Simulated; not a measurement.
# AlN (P6_3mc): V_N-Pt_Al, q = +3, part 2 of 2

One charge state (+3) of a complex in AlN (P6_3mc), run in a cell of 72 host atoms with 1 site emptied and Pt put on another atom's site.

Plane-wave PAW DFT, r2SCAN; relaxation and single points of a defect supercell at fixed charge in a uniform background.

So far: The starting structure; Relaxing the atoms, r2SCAN.

## 2. Relaxing the atoms, r2SCAN (continued)

Level of this step: plane-wave PAW DFT, r2SCAN; relaxation of all atoms of a defect supercell at fixed charge in a uniform background; PAW set soft_1.

The steps of the relaxation:

| step | energy less that of the first step (eV) | largest force component (eV/Å) |
| --- | --- | --- |
| 1 | 0.0000 | 2.8455 |
| 2 | -2.6841 | 1.4313 |
| 3 | -3.6472 | 0.5518 |
| 4 | -3.8163 | 0.2265 |
| 5 | -3.8251 | 0.3166 |
| 6 | -3.8444 | 0.0561 |
| 7 | -3.8456 | 0.0253 |
| 8 | -3.8453 | 0.0324 |
| 9 | -3.8459 | 0.0031 |

Relaxation step 8 was tried and not accepted.

The atoms that moved most (Å, from the sites as typed, ahead of the random displacement, the mean shift of all atoms taken out):

| atom | dx | dy | dz | length |
| --- | --- | --- | --- | --- |
| Al33 | 0.003 | 0.001 | -0.490 | 0.490 |
| Al26 | 0.031 | -0.245 | 0.117 | 0.273 |
| Al34 | -0.189 | 0.147 | 0.114 | 0.265 |
| N66 | -0.066 | 0.140 | -0.030 | 0.157 |
| N58 | 0.086 | -0.119 | -0.025 | 0.149 |
| Pt57 | -0.019 | -0.001 | -0.138 | 0.140 |
| N38 | 0.015 | 0.010 | 0.094 | 0.096 |
| N59 | 0.034 | 0.019 | 0.079 | 0.088 |

The largest force component ends at 0.0031 eV/Å, within the tolerance of 0.02 eV/Å. The energy fell by 3.85 eV, counted from the randomly displaced start.

Neighbours of the ideal centre at the end:

| atom | distance (Å) |
| --- | --- |
| Pt57 | 0.893 |
| N63 | 2.361 |
| N58 | 2.499 |
| N66 | 2.511 |
| Al34 | 2.623 |
| Al26 | 2.625 |
| Al33 | 2.831 |
| N59 | 2.864 |

## 3. Single point

The relaxed structure is kept and the sampling changed to a 2×2×2 shifted mesh. This run also reports how far each state near the gap is spread, and the spin density at the nuclei.

The sampling is now a 2×2×2 shifted mesh.

Input file qp3_M1.point/input.yaml:

```yaml
crystal:
  checkpoint: "../qp3_M1.relax.run"
  host: checkpoint
total_charge: 3
basis:
  ecutwfc: 500
  xc_grid: 2
hamiltonian:
  xc: r2scan
  pseudopotentials: { kind: paw, paw: { folder: soft_1 } }
kpoints:
  mp_grid: { grid: [2, 2, 2], shift: [0.5, 0.5, 0.5] }
magnetization:
  spin_polarized: true
  initial_magnetization: 1
  spin_locking: { lock_magnetization: hard }
scf:
  occupations: { method: fermi_dirac, width: 0.01 }
  max_iter: 60
output:
  forces: true
  eigenvalues: true
  charged_corrections:
    epsilon: [4.49, 4.49, 4.72]
    static_epsilon: [8.15, 8.15, 9.65]
    defect_position: [0.666667, 0.5, 0.47]
  eigenstates: { localisation: true }
  populations: true
  efg: {}
checkpoint:
  read: "../qp3_M1.relax.run"
  write: "../qp3_M1.point.run"
  compress: false
  write_wavefunctions: false
  write_every: 100000
```

The run is started by

```console
$ dft run input.yaml --threads 4 --pin off --max-ram 15073MiB --backend cpu --events-out ev --progress --plain --runs-dir out
```

Numbers of over 12 decimals in the logs are rounded to 6 here.

What it wrote:

```text
[...]
crystal.checkpoint: the structure is that of <dir>, a `relax` run, at its step 9: its result, under r2scan at a charge of 3 e; 71 atoms read, 0 with a starting moment; crystal.structure_sha256 for this input is
Pt: output.efg is read without spin–orbit coupling, which moves field gradients at and beside such atoms by some per cent and up to a factor of two; PAW files take it under magnetization.noncollinear and magnetization.spin_orbit
[...]
Crystal: 71 atoms, lattice volume = 748.907 Å³
Basis set: ecut = 500 eV, 18913 PW (Γ), exchange–correlation on 144×144×150 points (8 copies of the dense FFT grid, shifted against one another)
Bands: 219, of which v1, the nominal top of the filled ones, is band 148 counted from 1 (147 counted from 0)
Symmetry: 1 space group operations
[...]
k-points: 4 of 8 (time reversal used)
[...]
Stability of the state it starts from, as read at its close in the collinear treatment: not read, because the mixer in use, unlike msr1, does not test its closes by its own steps (another_mixer); its run was given moments
Starting moments: Σ|m| = 1 μB on 71 of 71 sites; this step starts from the density that it was given
[...]
SCF iter  10: F=-45054.447859 eV  HF=-45054.447859 eV  |F-HF|=4.53e-9  |Δ(HF+E_count)|=   2.66e-8  Δρ=5.35e-7 (↑5.35e-7 ↓5.33e-7)  dr2=8.53e-9  dr2_τ=8.15e-11  dr2_m=1.61e-10  M=1.000 μB ∫|m|=1.153 μB  ethr=1.71e-11  ⟨swp⟩=3.2  Hψ=4193  notcnv=0
SCF 1 converged in 10 iterations: F = -45054.447859 eV  dr2 = 8.53e-9
[...]
this state was not tested for a lower state beside it, because the mixer in use, unlike msr1, does not test its closes by its own steps (another_mixer; see scf.mixing.algorithm and scf.lower_state_search)
SCF converged after 10 iterations
Magnetization: 1.0000 μB (148.0000 up, 147.0000 down)
Absolute magnetization: 1.1618 μB (∫|ρ↑−ρ↓|, with the PAW one-centre terms)
[...]
Per-site moments (μB) at R_I (Å): [(8.332224554378182e-6, 0.771485), (-9.82396403749861e-5, 0.776661), (0.000973733, 0.753473), [... 68 left out ...]
Free energy (F): -45054.447859 eV
[...]
Internal energy: -45054.447859 eV  (E = F + TS)
E sigma→0 (E₀):  -45054.447859 eV
Fermi energy:    8.240064 (↑ 8.253293, ↓ 7.900089) eV
[...]
--- Forces (eV/Å), atoms counted from 1 ---
  atom   1  Al     0.01745757    -0.02396757     0.01434280
  atom   2  Al    -0.00281136    -0.01444273    -0.02844396
  [... 23 atoms left out ...]
  atom  26  Al    -0.01671386    -0.01854936    -0.02994042
  [... 5 atoms left out ...]
  atom  32  N     -0.03723373     0.03999458     0.01257709
  atom  33  Al     0.04788074    -0.01741367    -0.01617155
  atom  34  Al    -0.04699412     0.03894457    -0.03774230
  [... 1 atom left out ...]
  atom  36  Al     0.04079609    -0.00653034    -0.02436349
  [... 20 atoms left out ...]
  atom  57  Pt     0.06863927    -0.07580347     0.03458204
  atom  58  N      0.00851900    -0.02713909     0.00476156
  atom  59  N     -0.04640870    -0.00457230    -0.00377215
  [... 3 atoms left out ...]
  atom  63  N     -0.04403848     0.01228302     0.03101868
  [... 2 atoms left out ...]
  atom  66  N      0.06924596     0.06688755     0.01150247
  [... 5 atoms left out ...]
  max |Σ_I F_I| component: 4.26e-3 eV/Å
--- PAW observables at the nuclei: V_zz in 10²¹ V/m², potentials from the cell's mean, atoms counted from 1 ---
  [... 50 lines on atoms farther from the defect left out ...]
  atom  26  Al V_zz =    +8.976532   η = 0.0824   by run symmetry: allowed
            electrostatic potential = -1230.362963 V   contact ρ = 10109.796761 e/Å³   contact ρ_s (e/Å³): all electrons -0.011795, valence -0.011179
  [... 10 lines on atoms farther from the defect left out ...]
  atom  32  N  V_zz =    +0.966868   η = 0.6788   by run symmetry: allowed
[...]
atom  33  Al V_zz =    +8.911432   η = 0.0815   by run symmetry: allowed
[...]
atom  34  Al V_zz =    +8.901975   η = 0.0770   by run symmetry: allowed
[...]
atom  36  Al V_zz =    +1.170418   η = 0.8860   by run symmetry: allowed
[...]
atom  57  Pt V_zz =   -25.285061   η = 0.9102   by run symmetry: allowed
[...]
atom  58  N  V_zz =    +6.850261   η = 0.1650   by run symmetry: allowed
[...]
atom  59  N  V_zz =    +2.849107   η = 0.1380   by run symmetry: allowed
[...]
atom  63  N  V_zz =    +9.240716   η = 0.0308   by run symmetry: allowed
[...]
atom  66  N  V_zz =    +6.878551   η = 0.1610   by run symmetry: allowed
[...]
F Makov-Payne    = n/a  (the rows are of the electrons' constant alone; dft place-levels tells what screens the charge)
[...]
--- Band table (eV; the first three rows and the last of 8) ---
[...]
[... further k-points left out ...]
--- Löwdin populations: 71 sites ---
  site symbol       q [e]    m [muB]
     0     Al      1.8294     0.0001
     1     Al      1.8269    -0.0014
  [... 23 atoms left out ...]
    25     Al      1.8514     0.0132
  [... 5 atoms left out ...]
    31      N      6.0367     0.0049
    32     Al      1.8534    -0.0008
    33     Al      1.8531     0.0142
  [... 1 atom left out ...]
    35     Al      1.8617    -0.0004
  [... 20 atoms left out ...]
    56     Pt     16.9973     0.3855
    57      N      5.8932     0.2081
    58      N      6.0225     0.0032
  [... 3 atoms left out ...]
    62      N      5.8341     0.0335
  [... 2 atoms left out ...]
    65      N      5.8898     0.2044
  [... 5 atoms left out ...]
  spilling = 0.008011 (of n_electrons = 295.000000)
```

Elapsed: 2.7 min, on 4 threads of Arm Neoverse V2, shared host; peak memory 4.6 GiB.

The column dr2 measures how far the density is from self-consistency, as an energy; F and HF (Harris–Foulkes) agree once it is small.

Under r2SCAN at a 2×2×2 shifted mesh the largest force component on this structure is 0.08 eV/Å.

States next to the filling edge at the first k-point, on the run's own zero (eigenstates.tsv). The participation number counts the atoms that a state is spread over, of 71; bands count from 0.

| spin | band | energy (eV) | occupation | participation | largest share on | share |
| --- | --- | --- | --- | --- | --- | --- |
| down | 141 | 6.572 | 1.00 | 39.9 | N62 | 0.05 |
| down | 142 | 6.743 | 1.00 | 34.4 | Pt57 | 0.08 |
| down | 143 | 6.766 | 1.00 | 38.7 | Pt57 | 0.06 |
| down | 144 | 6.803 | 1.00 | 37.5 | N23 | 0.05 |
| down | 145 | 6.942 | 1.00 | 26.5 | Pt57 | 0.12 |
| down | 146 | 7.088 | 1.00 | 10.6 | Pt57 | 0.24 |
| down | 147 | 8.716 | 0.00 | 4.5 | Pt57 | 0.41 |
| down | 148 | 9.018 | 0.00 | 4.9 | Pt57 | 0.40 |
| down | 149 | 9.443 | 0.00 | 9.6 | Pt57 | 0.24 |
| down | 150 | 12.532 | 0.00 | 16.2 | Al26 | 0.16 |
| down | 151 | 12.729 | 0.00 | 22.1 | Al33 | 0.12 |
| up | 142 | 6.707 | 1.00 | 26.2 | Pt57 | 0.13 |
| up | 143 | 6.753 | 1.00 | 34.4 | N23 | 0.07 |
| up | 144 | 6.780 | 1.00 | 36.5 | Pt57 | 0.06 |
| up | 145 | 6.889 | 1.00 | 32.8 | Pt57 | 0.08 |
| up | 146 | 6.994 | 1.00 | 16.6 | Pt57 | 0.17 |
| up | 147 | 7.779 | 1.00 | 5.2 | Pt57 | 0.36 |
| up | 148 | 8.816 | 0.00 | 5.2 | Pt57 | 0.39 |
| up | 149 | 9.355 | 0.00 | 9.3 | Pt57 | 0.25 |
| up | 150 | 12.369 | 0.00 | 14.0 | Al26 | 0.16 |
| up | 151 | 12.669 | 0.00 | 15.7 | Al34 | 0.19 |
| up | 152 | 12.730 | 0.00 | 19.1 | Al33 | 0.13 |

Under r2SCAN at the first k-point of a 2×2×2 shifted mesh, the highest filled state is spin up, spread over 5 of 71 atoms, and the lowest empty one, 0.94 eV above it, is spin down, spread over 4 of 71 atoms.

Löwdin populations of the atoms near the centre, and their excess over far atoms of the same element, which can also hold differences between inequivalent host sites (the log counts sites from 0):

| atom | distance from the centre (Å) | electrons | excess |
| --- | --- | --- | --- |
| Pt57 | 0.89 | 16.997 | - |
| N63 | 2.36 | 5.834 | -0.216 |
| N58 | 2.50 | 5.893 | -0.157 |
| N66 | 2.51 | 5.890 | -0.160 |
| Al34 | 2.62 | 1.853 | 0.016 |
| Al26 | 2.63 | 1.851 | 0.014 |
| Al33 | 2.83 | 1.853 | 0.016 |
| N59 | 2.86 | 6.022 | -0.028 |

The largest moments in the atoms' spheres: Pt57 0.27, N58 0.13, N66 0.12, N50 0.03, N63 0.03, N42 0.01 μB.

Contact couplings A = (2/3) μ0 ge μB gN μN ρs / (2S h), for each element's most abundant magnetic isotope:

| atom | isotope | distance from the centre (Å) | contact spin density (e/Å³) | A (MHz) |
| --- | --- | --- | --- | --- |
| Pt57 | 195Pt | 0.89 | -3.93 | -567.9 |
| N58 | 14N | 2.50 | 0.337 | 16.2 |
| N66 | 14N | 2.51 | 0.320 | 15.3 |
| Al65 | 27Al | 3.32 | 0.0540 | 9.3 |
| Al68 | 27Al | 3.69 | 0.0529 | 9.1 |
| Al60 | 27Al | 3.69 | 0.0512 | 8.8 |
| Al49 | 27Al | 3.30 | 0.0503 | 8.7 |
| Al10 | 27Al | 3.93 | -0.0472 | -8.2 |
| Al18 | 27Al | 3.93 | -0.0457 | -7.9 |
| N50 | 14N | 5.00 | 0.142 | 6.8 |

From the caveats of place-levels on the r2SCAN run of this state at a 2×2×2 shifted mesh, each cut to its opening words:

- charge +3 (1 μB): it parts from the run at its places by a charge that spreads by about 1.5 Å along one vector (1.4 Å or more is wide), by its potential at epsilon [4.49, 4.49, [...]
- charge +3 (1 μB): its alignment with the host at atomic sites is doubtful: the mean over the far sites moves by -0.0960 eV from their farther parts to their nearer, more than [...]
- charge +3 (1 μB): the far atoms show a dipole or second moment of the defect's charge, for which the correction takes or leaves out 0.097 eV: further moments aren't read, and [...]
- charge +3 (1 μB): flagged: stability check not made

## 4. Outcome

| Property | Result |
| --- | --- |
| charge | +3 |
| total moment | 1.00 μB, locked in the input |
| energy gained in the first finished relaxation of this state as set up | 3.85 eV, from the randomly displaced start |
| largest displacement from the ideal sites | 0.49 Å |
| atoms nearest to the centre | Pt 0.89, N 2.36, N 2.50, N 2.51, Al 2.62, Al 2.63 Å |
| highest filled state at the first k-point | spin up, spread over 5 of 71 atoms |
| lowest empty state at the first k-point | 0.94 eV above it, spin down, spread over 4 of 71 atoms |
| largest moment in an atom's sphere | 0.27 μB on Pt57 |
| largest contact hyperfine coupling | -568 MHz (195Pt, Pt57) |

What this shows: At charge +3 the cell relaxes by 3.85 eV from its start (a figure that depends in part on that start) in its first finished relaxation; after the last one (r2SCAN) atoms stand up to 0.49 Å from the ideal sites; at the first k-point the highest filled state is spread over 5 of 71 atoms and the lowest empty one lies 0.94 eV above it. place-levels (r2SCAN) holds charge +3 at 1 μB, and puts (+3/+2) at -0.12 eV above the valence top, with a gap of 4.88 eV. The energy fell by 3.846 eV from the randomly displaced start; against the sites as typed, Al33 ends farthest off, by 0.49 Å, once the mean shift is taken out. Against a neutral run at the same places, place-levels reads the difference in charge as wide (1.49 Å where it is widest against the cell, wide from 1.40 Å); the carrier so read can be that of either run. Keep in mind: r2SCAN makes the gap too small and tends to spread out bound carriers; spin–orbit coupling, which can matter with heavy atoms, is left out.

[Logs are printed without paths, hosts, clocks, repeated set-up lines and the standing remarks that a program may print on its own settings, such as how far it seeks lower states.]

[Hosts, paths, dates, database ids (printed as entryN), source tags and the programs' standing remarks are cut or masked in the printed files.]

[A defect's name tells the site on which it was built; relaxed atoms can leave that site.]

[For some hosts the program warned that the k-mesh of the response run may be too coarse for force constants and the static dielectric constant; such warnings are not shown here.]
